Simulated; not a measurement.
# Strain and the band edges of La2O3

Aim: how do the band edges of La2O3 move and split under small strains? The cell was relaxed beforehand at this level; its volume lies 0.3 % under that of the starting entry.

Method: DFT PBEsol, scalar-relativistic, plane waves, PAW; PAW set soft_1.

## Step 1: Starting point

Symmetry: P6/mmm, No. 191, hexagonal system. The conventional cell has a = 6.303 Å, b = 6.303 Å, c = 3.252 Å, α = 90.00°, β = 90.00°, γ = 120.00°. Nearest to La lie 6 O at 2.44 Å. Nearest to O lie 4 La at 2.44 Å. Farther neighbours and most contacts between anions are not listed. That group holds within 0.01 Å; judged at 0.001 Å it is P-62m (No. 189).

## Step 2: Tighter thresholds

The runs that follow take small differences, which need a base closer to rest than an ordinary relaxation gives.

input.yaml reads:

```yaml
crystal:
  lattice:
    - [6.3033262666, 0.0, 0.0]
    - [-3.1516631333, 5.4588406752, 0.0]
    - [0.0, 0.0, 3.2520303024]
  atoms:
    - { symbol: La, position: [0.3333333333, 0.6666666667, 0.5] }
    - { symbol: La, position: [0.6666666667, 0.3333333333, 0.5] }
    - { symbol: O, position: [0.4997111617, 0.4997111617, 0.0] }
    - { symbol: O, position: [0.0, 0.5002888383, 0.0] }
    - { symbol: O, position: [0.5002888383, 0.0, 0.0] }
kpoints:
  mp_grid: { grid: [6, 6, 8] }
hamiltonian:
  xc: pbesol
  pseudopotentials: { kind: paw, paw: { folder: soft_1 }, xc_functional: pbe }
scf:
  occupations: { method: fixed }
output:
  forces: true
  stress: true
  eigenvalues: true
basis:
  ecutwfc: 600.0
relax:
  adjacent_minimum: "off"
  f_tol: 0.001
  max_steps: 60
  cell: { stress_tol: 0.01 }
```

Command:

```
$ dft run input.yaml --threads 4 --pin off --max-ram 16384MiB --backend cpu --events-out ev --progress --plain --runs-dir out
```

Numbers of over 12 decimals in the logs are rounded to 6 here.

The log of the run:

```text
Engine: dft, aarch64-unknown-linux-gnu
Pseudopotentials: kind: paw
Pseudopotential: La, paw, valence charge 11, recommended cutoff 420 eV (normal), soft_1/La.paw
Pseudopotential: O, paw, valence charge 6, recommended cutoff 420 eV (normal), soft_1/O.paw
Functional definition: PBEsol
  exchange = pbesol_x
  correlation = pbesol_c
Crystal: 5 atoms, lattice volume = 111.899 Å³
[...]
cell:  # Å, volume = 111.8951 Å³
    - [6.303141, 0, 0]
    - [-3.151570, 5.458680, 0]
    - [0, 0, 3.252118]
  atoms:
    - { symbol: La, position: [0.333333, 0.666667, 0.500000] }
    - { symbol: La, position: [0.666667, 0.333333, 0.500000] }
    - { symbol: O, position: [0.500000, 0.500000, 0] }
    - { symbol: O, position: [-5.551115123125783e-17, 0.500000, 0] }
    - { symbol: O, position: [0.500000, 0, 0] }
[key lines of the parts left out:]
SCF converged after 6 iterations
Free energy (F): -14013.890068 eV
Fermi energy:    6.026295 eV
P = ⅓ Tr σ = 0.0001 GPa (0.001 kbar)
```

Run time: 22 s. Hardware: 4 threads of Arm Neoverse V2, shared host; peak memory 0.55 GiB; 86 s of CPU time.

Little changed from the start: no atom moved by 0.005 Å and no cell edge by 0.1 %.

This step gave:

```yaml
free_energy: -14013.8901 eV
pressure: 8.80e-5 GPa
energy_per_atom: -2802.7780 eV
volume_per_atom: 22.38 Å³/atom
vbm_k: 0, 0, -0.5
cbm_k: 0, 0, 0
gap_on_the_ground_state_mesh: 1.392 eV
direct_gap_on_the_ground_state_mesh: 1.943 eV
```

## Step 3: Curvature at the band edges

Central differences along 13 directions give the curvature at each extremum. Two step lengths are used, which the caption names.

input.yaml reads:

```yaml
crystal:
  lattice:
    - [6.3031408009, 0.0, 0.0]
    - [-3.1515704005, 5.4586800572, 0.0]
    - [0.0, 0.0, 3.2521184981]
  atoms:
    - { symbol: La, position: [0.3333333333, 0.6666666667, 0.5] }
    - { symbol: La, position: [0.6666666667, 0.3333333333, 0.5] }
    - { symbol: O, position: [0.4999999237, 0.4999999237, 0.0] }
    - { symbol: O, position: [0.0, 0.5000000763, 0.0] }
    - { symbol: O, position: [0.5000000763, 0.0, 0.0] }
kpoints:
  mp_grid: { grid: [6, 6, 8] }
hamiltonian:
  xc: pbesol
  pseudopotentials: { kind: paw, paw: { folder: soft_1 }, xc_functional: pbe }
scf:
  occupations: { method: gaussian, width: 0.01 }
  n_extra_bands: 11
output:
  eigenvalues: true
  eigenstates:
    kpoints:
      - [0.0, 0.0, 0.0]
      - [0.008025408, -0.004012704, 0.0]
      - [0.0, 0.006950207, 0.0]
      - [0.0, 0.0, 0.004140726]
      - [0.005674821, 0.002077128, 0.0]
      - [0.005674821, -0.007751949, 0.0]
      - [0.005674821, -0.00283741, 0.002927935]
      - [0.005674821, -0.00283741, -0.002927935]
      [... 151 more points cut here ...]
basis:
  ecutwfc: 600.0
checkpoint:
  read: start.run
  write: ck
  compress: false
  write_wavefunctions: false
  write_every: 100000
```

The log of the run:

```text
Warning: checkpoint.read: basis.xc_grid differs: saved 2, current 1 (points along each axis for each point of the dense box; where the key is left out runs that use forces, runs that use the stress, dielectric runs by a finite field, finite-displacement phonons, runs of phonons.displacement_patterns under a GGA or a meta-GGA, phonons by method: dfpt, dielectric runs by the response, runs on support functions, runs on [...]
[...]
--- Band table (eV; the first three rows and the last of 35) ---
  k-point 0: bands = [... 16 lower, 4.9291, 4.9291, 5.1666, 5.4746, 7.4176, 9.4178, 9.9030, 9.9030, ... 7 higher]
  k-point 1: bands = [... 16 lower, 4.5923, 4.5923, 5.0708, 5.2222, 7.8775, 9.6458, 10.0295, 10.0295, ... 7 higher]
  k-point 2: bands = [... 16 lower, 4.3488, 4.3488, 4.5839, 5.3630, 8.8890, 10.0795, 10.2554, 10.2554, ... 7 higher]
  k-point 34: bands = [... 16 lower, 4.1654, 4.2604, 5.1984, 5.1984, 10.3321, 10.3321, 10.4137, 10.4137, ... 7 higher]
[key lines of the parts left out:]
SCF converged after 2 iterations
Free energy (F): -14013.890212 eV
Fermi energy:    6.721905 eV
```

It took 9.3 s on 4 threads; peak memory 0.72 GiB; 36 s of CPU time.

This step gave:

```yaml
free_energy: -14013.8902 eV
gap: 1.391 eV
gap_on_the_ground_state_mesh: 1.391 eV
least_direct_gap_at_the_extrema: 1.943 eV
```

Principal masses from central differences at 0.008 and 0.03 1/Å; none where several bands meet, where no mass tensor could be fitted or where the gap at the point is too small for a parabola. Band extrema:

| band | point | k1 | k2 | k3 | valleys in the zone | degeneracy | E - E_VBM (eV) | direct gap there (eV) | m1 (m_e) | m2 (m_e) | m3 (m_e) | DOS mass of one valley (m_e) | conductivity mass (m_e) | non-parabolicity (1/eV) |
| --- | --- | --- | --- | --- | --- | --- | --- | --- | --- | --- | --- | --- | --- | --- |
| conduction | Γ | 0 | 0 | 0 | 1 | 1 | 1.391 | 1.943 | 0.444 | 0.685 | 0.685 | 0.593 | 0.58 | - |
| valence | A | 0 | 0 | -0.5 | 1 | 1 | 0 | 4.219 | 0.594 | 0.699 | 0.699 | 0.662 | 0.66 | - |
| valence | Γ | 0 | 0 | 0 | 1 | 1 | -0.5517 | 1.943 | 0.489 | 1.13 | 1.13 | 0.855 | 0.786 | - |

The refined gap is 1.391 eV, within a few meV of the value on the ground-state mesh. Spin–orbit coupling is left out, and with these heavy atoms it can move the edges and change the masses.

## Step 4: Strained cell: uniform, +0.5 %

Uniform scaling of the cell gives the volume potentials and the stiffness against it.

The cell differs from the one that the last finished run ended in (a 6.303 → 6.335 Å, b 6.303 → 6.335 Å, c 3.252 → 3.268 Å).

input.yaml reads:

```yaml
crystal:
  lattice:
    - [6.3346565049, 0.0, 0.0]
    - [-3.1673282525, 5.4859734575, 0.0]
    - [0.0, 0.0, 3.2683790906]
  atoms:
    - { symbol: La, position: [0.3333333333, 0.6666666667, 0.5] }
    - { symbol: La, position: [0.6666666667, 0.3333333333, 0.5] }
    - { symbol: O, position: [0.4999999237, 0.4999999237, 0.0] }
    - { symbol: O, position: [0.0, 0.5000000763, 0.0] }
    - { symbol: O, position: [0.5000000763, 0.0, 0.0] }
kpoints:
  mp_grid: { grid: [3, 3, 6] }
hamiltonian:
  xc: pbesol
  pseudopotentials: { kind: paw, paw: { folder: soft_1 }, xc_functional: pbe }
scf:
  occupations: { method: gaussian, width: 0.01 }
  n_extra_bands: 7
output:
  forces: true
  stress: true
  eigenvalues: true
  eigenstates: { kpoints: [[0.0, 0.0, 0.0], [0.0, 0.0, 0.5]] }
  write_potential: true
  volumetric_format: npy
basis:
  ecutwfc: 600.0
```

The log of the run:

```text
[...]
Crystal: 5 atoms, lattice volume = 113.582 Å³
Basis set: ecut = 600 eV, 3793 PW (Γ), exchange–correlation on 108×108×54 points (8 copies of the dense FFT grid, shifted against one another)
Bands: 27, of which v1, the nominal top of the filled ones, is band 20 counted from 1 (19 counted from 0)
Symmetry: 24 space group operations
[...]
k-points: 12 of 54
[...]
k-point 0: bands = [... 16 lower, 4.7762, 4.7762, 5.0436, 5.3085, 7.2829, 9.2453, 9.7042, 9.7042, ... 3 higher]
  k-point 1: bands = [... 16 lower, 4.2748, 4.2748, 4.6554, 5.1374, 8.0402, 9.6027, 9.8991, 9.8991, ... 3 higher]
  k-point 2: bands = [... 16 lower, 4.3901, 4.3901, 5.1605, 5.3390, 9.3648, 10.0619, 10.1362, 10.1362, ... 3 higher]
  k-point 11: bands = [... 16 lower, 4.0301, 4.1104, 5.0578, 5.0578, 10.1064, 10.1064, 10.1931, 10.1931, ... 3 higher]
[key lines of the parts left out:]
SCF converged after 10 iterations
Free energy (F): -14013.882077 eV
Fermi energy:    6.548253 eV
P = ⅓ Tr σ = -1.4500 GPa (-14.500 kbar)
```

Wall time 1.8 s (4 threads); peak memory 0.51 GiB.

A gap read on the k-mesh alone can miss the band edges.

From the run's Fermi level; bands 1 to 20 are filled. Levels at the listed points:

| k1 | k2 | k3 | band 18 (eV) | band 19 (eV) | band 20 (eV) | band 21 (eV) | band 22 (eV) | band 23 (eV) |
| --- | --- | --- | --- | --- | --- | --- | --- | --- |
| 0 | 0 | 0 | -1.772 | -1.505 | -1.24 | 0.7346 | 2.697 | 3.156 |
| 0 | 0 | 0.5 | -1.97 | -1.1 | -0.7346 | 3.475 | 3.547 | 3.561 |

The pressure is -1.45 GPa.

## Step 5: Strained cell: uniform, -0.5 %

The opposite sign, so that central differences cancel the even orders.

The cell differs from the one that the last finished run ended in (a 6.335 → 6.272 Å, b 6.335 → 6.272 Å, c 3.268 → 3.236 Å).

input.yaml, as its differences from that of step 4:

```diff
@@ -2,5 +2,5 @@
   lattice:
-    - [6.3346565049, 0.0, 0.0]
-    - [-3.1673282525, 5.4859734575, 0.0]
-    - [0.0, 0.0, 3.2683790906]
+    - [6.2716250969, 0.0, 0.0]
+    - [-3.1358125485, 5.4313866569, 0.0]
+    - [0.0, 0.0, 3.2358579057]
   atoms:
```

The log of the run:

```text
[...]
Crystal: 5 atoms, lattice volume = 110.225 Å³
Basis set: ecut = 600 eV, 3661 PW (Γ), exchange–correlation on 108×108×54 points (8 copies of the dense FFT grid, shifted against one another)
Bands: 27, of which v1, the nominal top of the filled ones, is band 20 counted from 1 (19 counted from 0)
Symmetry: 24 space group operations
[...]
k-points: 12 of 54
[...]
k-point 0: bands = [... 16 lower, 5.0866, 5.0866, 5.2925, 5.6457, 7.5549, 9.5945, 10.1041, 10.1041, ... 3 higher]
  k-point 1: bands = [... 16 lower, 4.5381, 4.5381, 4.9743, 5.3905, 8.3370, 9.9807, 10.3167, 10.3167, ... 3 higher]
  k-point 2: bands = [... 16 lower, 4.6179, 4.6179, 5.5697, 5.6017, 9.7227, 10.4974, 10.5722, 10.5722, ... 3 higher]
  k-point 11: bands = [... 16 lower, 4.3035, 4.4147, 5.3439, 5.3439, 10.5613, 10.5613, 10.6373, 10.6373, ... 3 higher]
[key lines of the parts left out:]
SCF converged after 9 iterations
Free energy (F): -14013.881800 eV
Fermi energy:    6.900076 eV
P = ⅓ Tr σ = 1.5561 GPa (15.561 kbar)
```

The job ended after 2 s (4 threads; peak memory 0.5 GiB).

From the run's Fermi level; bands 1 to 20 are filled. Levels at the listed points:

| k1 | k2 | k3 | band 18 (eV) | band 19 (eV) | band 20 (eV) | band 21 (eV) | band 22 (eV) | band 23 (eV) |
| --- | --- | --- | --- | --- | --- | --- | --- | --- |
| 0 | 0 | 0 | -1.813 | -1.608 | -1.254 | 0.6548 | 2.694 | 3.204 |
| 0 | 0 | 0.5 | -2.088 | -1.184 | -0.6548 | 3.571 | 3.614 | 3.654 |

The pressure is 1.56 GPa.

The run ends at a pressure of 1.56 GPa.

## Step 6: Strained cell: along x, +0.5 %

A stretch along x gives the potentials and stresses for that axis.

The cell differs from the one that the last finished run ended in (a 6.272 → 6.335 Å, b 6.272 → 6.311 Å, c 3.236 → 3.252 Å).

input.yaml, as its differences from that of step 5:

```diff
@@ -2,5 +2,5 @@
   lattice:
-    - [6.2716250969, 0.0, 0.0]
-    - [-3.1358125485, 5.4313866569, 0.0]
-    - [0.0, 0.0, 3.2358579057]
+    - [6.3346565049, 0.0, 0.0]
+    - [-3.1673282525, 5.4586800572, 0.0]
+    - [0.0, 0.0, 3.2521184981]
   atoms:
@@ -28 +28,5 @@
   ecutwfc: 600.0
+relax:
+  adjacent_minimum: "off"
+  f_tol: 0.002
+  max_steps: 30
```

The log of the run:

```text
[...]
--- Relaxed structure (3 steps of the walk, 2 accepted, 0 SCFs on fresh bases) ---
  F+E_penalty+E_count = -14013.88880148 eV   max|allowed force component| = 7.321e-5 eV/Å
  atoms:
    - { symbol: La, position: [0.333026, 0.666053, 0.5] }
    - { symbol: La, position: [0.666974, 0.333947, 0.5] }
    - { symbol: O, position: [0.5, 0.5, 0.0] }
    - { symbol: O, position: [5.551115123125783e-17, 0.5, 0.0] }
    - { symbol: O, position: [0.5, 0.0, 0.0] }
[key lines of the parts left out:]
SCF converged after 7 iterations
Free energy (F): -14013.888801 eV
Fermi energy:    6.662293 eV
P = ⅓ Tr σ = -0.4123 GPa (-4.123 kbar)
```

Wall time 6.1 s (4 threads); peak memory 0.53 GiB; 21 s of CPU time.

No atom moved by 0.005 Å in the relaxation.

From the run's Fermi level; bands 1 to 20 are filled. Levels at the listed points:

| k1 | k2 | k3 | band 18 (eV) | band 19 (eV) | band 20 (eV) | band 21 (eV) | band 22 (eV) | band 23 (eV) |
| --- | --- | --- | --- | --- | --- | --- | --- | --- |
| 0 | 0 | 0 | -1.787 | -1.546 | -1.243 | 0.7061 | 2.695 | 3.169 |
| 0 | 0 | 0.5 | -2.007 | -1.132 | -0.7061 | 3.51 | 3.579 | 3.598 |

## Step 7: Strained cell: along x, -0.5 %

The opposite sign, so that central differences cancel the even orders.

The cell differs from the one that the last finished run ended in (a 6.335 → 6.272 Å, b 6.311 → 6.295 Å, γ 120.1 → 119.9°).

input.yaml, as its differences from that of step 6:

```diff
@@ -2,4 +2,4 @@
   lattice:
-    - [6.3346565049, 0.0, 0.0]
-    - [-3.1673282525, 5.4586800572, 0.0]
+    - [6.2716250969, 0.0, 0.0]
+    - [-3.1358125485, 5.4586800572, 0.0]
     - [0.0, 0.0, 3.2521184981]
```

The log of the run:

```text
[...]
Crystal: 5 atoms, lattice volume = 111.336 Å³
Basis set: ecut = 600 eV, 3709 PW (Γ), exchange–correlation on 108×108×54 points (8 copies of the dense FFT grid, shifted against one another)
Bands: 27, of which v1, the nominal top of the filled ones, is band 20 counted from 1 (19 counted from 0)
Symmetry: 8 space group operations
[...]
--- Relaxed structure (4 steps of the walk, 3 accepted, 0 SCFs on fresh bases) ---
  F+E_penalty+E_count = -14013.88879333 eV   max|allowed force component| = 6.824e-5 eV/Å
  atoms:
    - { symbol: La, position: [0.333643, 0.667287, 0.500000] }
    - { symbol: La, position: [0.666357, 0.332713, 0.500000] }
    - { symbol: O, position: [0.5, 0.5, 0] }
    - { symbol: O, position: [5.551115123125783e-17, 0.5, 0] }
    - { symbol: O, position: [0.5, 0, 0] }
[key lines of the parts left out:]
SCF converged after 3 iterations
Free energy (F): -14013.888793 eV
Fermi energy:    6.782597 eV
P = ⅓ Tr σ = 0.4210 GPa (4.210 kbar)
```

The job ended after 6.7 s (4 threads; peak memory 0.54 GiB).

No atom moved by 0.005 Å in the relaxation.

From the run's Fermi level; bands 1 to 20 are filled. Levels at the listed points:

| k1 | k2 | k3 | band 18 (eV) | band 19 (eV) | band 20 (eV) | band 21 (eV) | band 22 (eV) | band 23 (eV) |
| --- | --- | --- | --- | --- | --- | --- | --- | --- |
| 0 | 0 | 0 | -1.798 | -1.564 | -1.252 | 0.6851 | 2.698 | 3.185 |
| 0 | 0 | 0.5 | -2.033 | -1.15 | -0.6851 | 3.537 | 3.584 | 3.618 |

## Step 8: Strained cell: along z, +0.5 %

A stretch along z gives the potentials and stresses for that axis.

The cell differs from the one that the last finished run ended in (a 6.272 → 6.303 Å, c 3.252 → 3.268 Å; other edges change by under 0.2 %).

input.yaml, as its differences from that of step 7:

```diff
@@ -2,5 +2,5 @@
   lattice:
-    - [6.2716250969, 0.0, 0.0]
-    - [-3.1358125485, 5.4586800572, 0.0]
-    - [0.0, 0.0, 3.2521184981]
+    - [6.3031408009, 0.0, 0.0]
+    - [-3.1515704005, 5.4586800572, 0.0]
+    - [0.0, 0.0, 3.2683790906]
   atoms:
@@ -28,5 +28 @@
   ecutwfc: 600.0
-relax:
-  adjacent_minimum: "off"
-  f_tol: 0.002
-  max_steps: 30
```

The log of the run:

```text
[...]
Crystal: 5 atoms, lattice volume = 112.455 Å³
Basis set: ecut = 600 eV, 3757 PW (Γ), exchange–correlation on 108×108×54 points (8 copies of the dense FFT grid, shifted against one another)
Bands: 27, of which v1, the nominal top of the filled ones, is band 20 counted from 1 (19 counted from 0)
Symmetry: 24 space group operations
[...]
k-points: 12 of 54
[...]
k-point 0: bands = [... 16 lower, 4.8836, 4.8836, 5.1449, 5.4184, 7.3812, 9.3681, 9.8402, 9.8402, ... 3 higher]
  k-point 1: bands = [... 16 lower, 4.3817, 4.3817, 4.7632, 5.2387, 8.1332, 9.7276, 10.0387, 10.0387, ... 3 higher]
  k-point 2: bands = [... 16 lower, 4.4842, 4.4842, 5.2831, 5.4406, 9.4702, 10.1986, 10.2843, 10.2843, ... 3 higher]
  k-point 11: bands = [... 16 lower, 4.1347, 4.2191, 5.1647, 5.1647, 10.2581, 10.2581, 10.3311, 10.3311, ... 3 higher]
[key lines of the parts left out:]
SCF converged after 10 iterations
Free energy (F): -14013.887323 eV
Fermi energy:    6.666576 eV
P = ⅓ Tr σ = -0.6596 GPa (-6.596 kbar)
```

Wall time 1.9 s (4 threads); peak memory 0.5 GiB.

(Part 1 of 2 ends here.)

[Launcher and loader lines and one remark on files are left out of these logs.]

[Logs are printed without paths, hosts, clocks, repeated set-up lines and the standing remarks that a program may print on its own settings, such as how far it seeks lower states.]

[Hosts, paths, dates, database ids (printed as entryN), source tags and the programs' standing remarks are cut or masked in the printed files.]
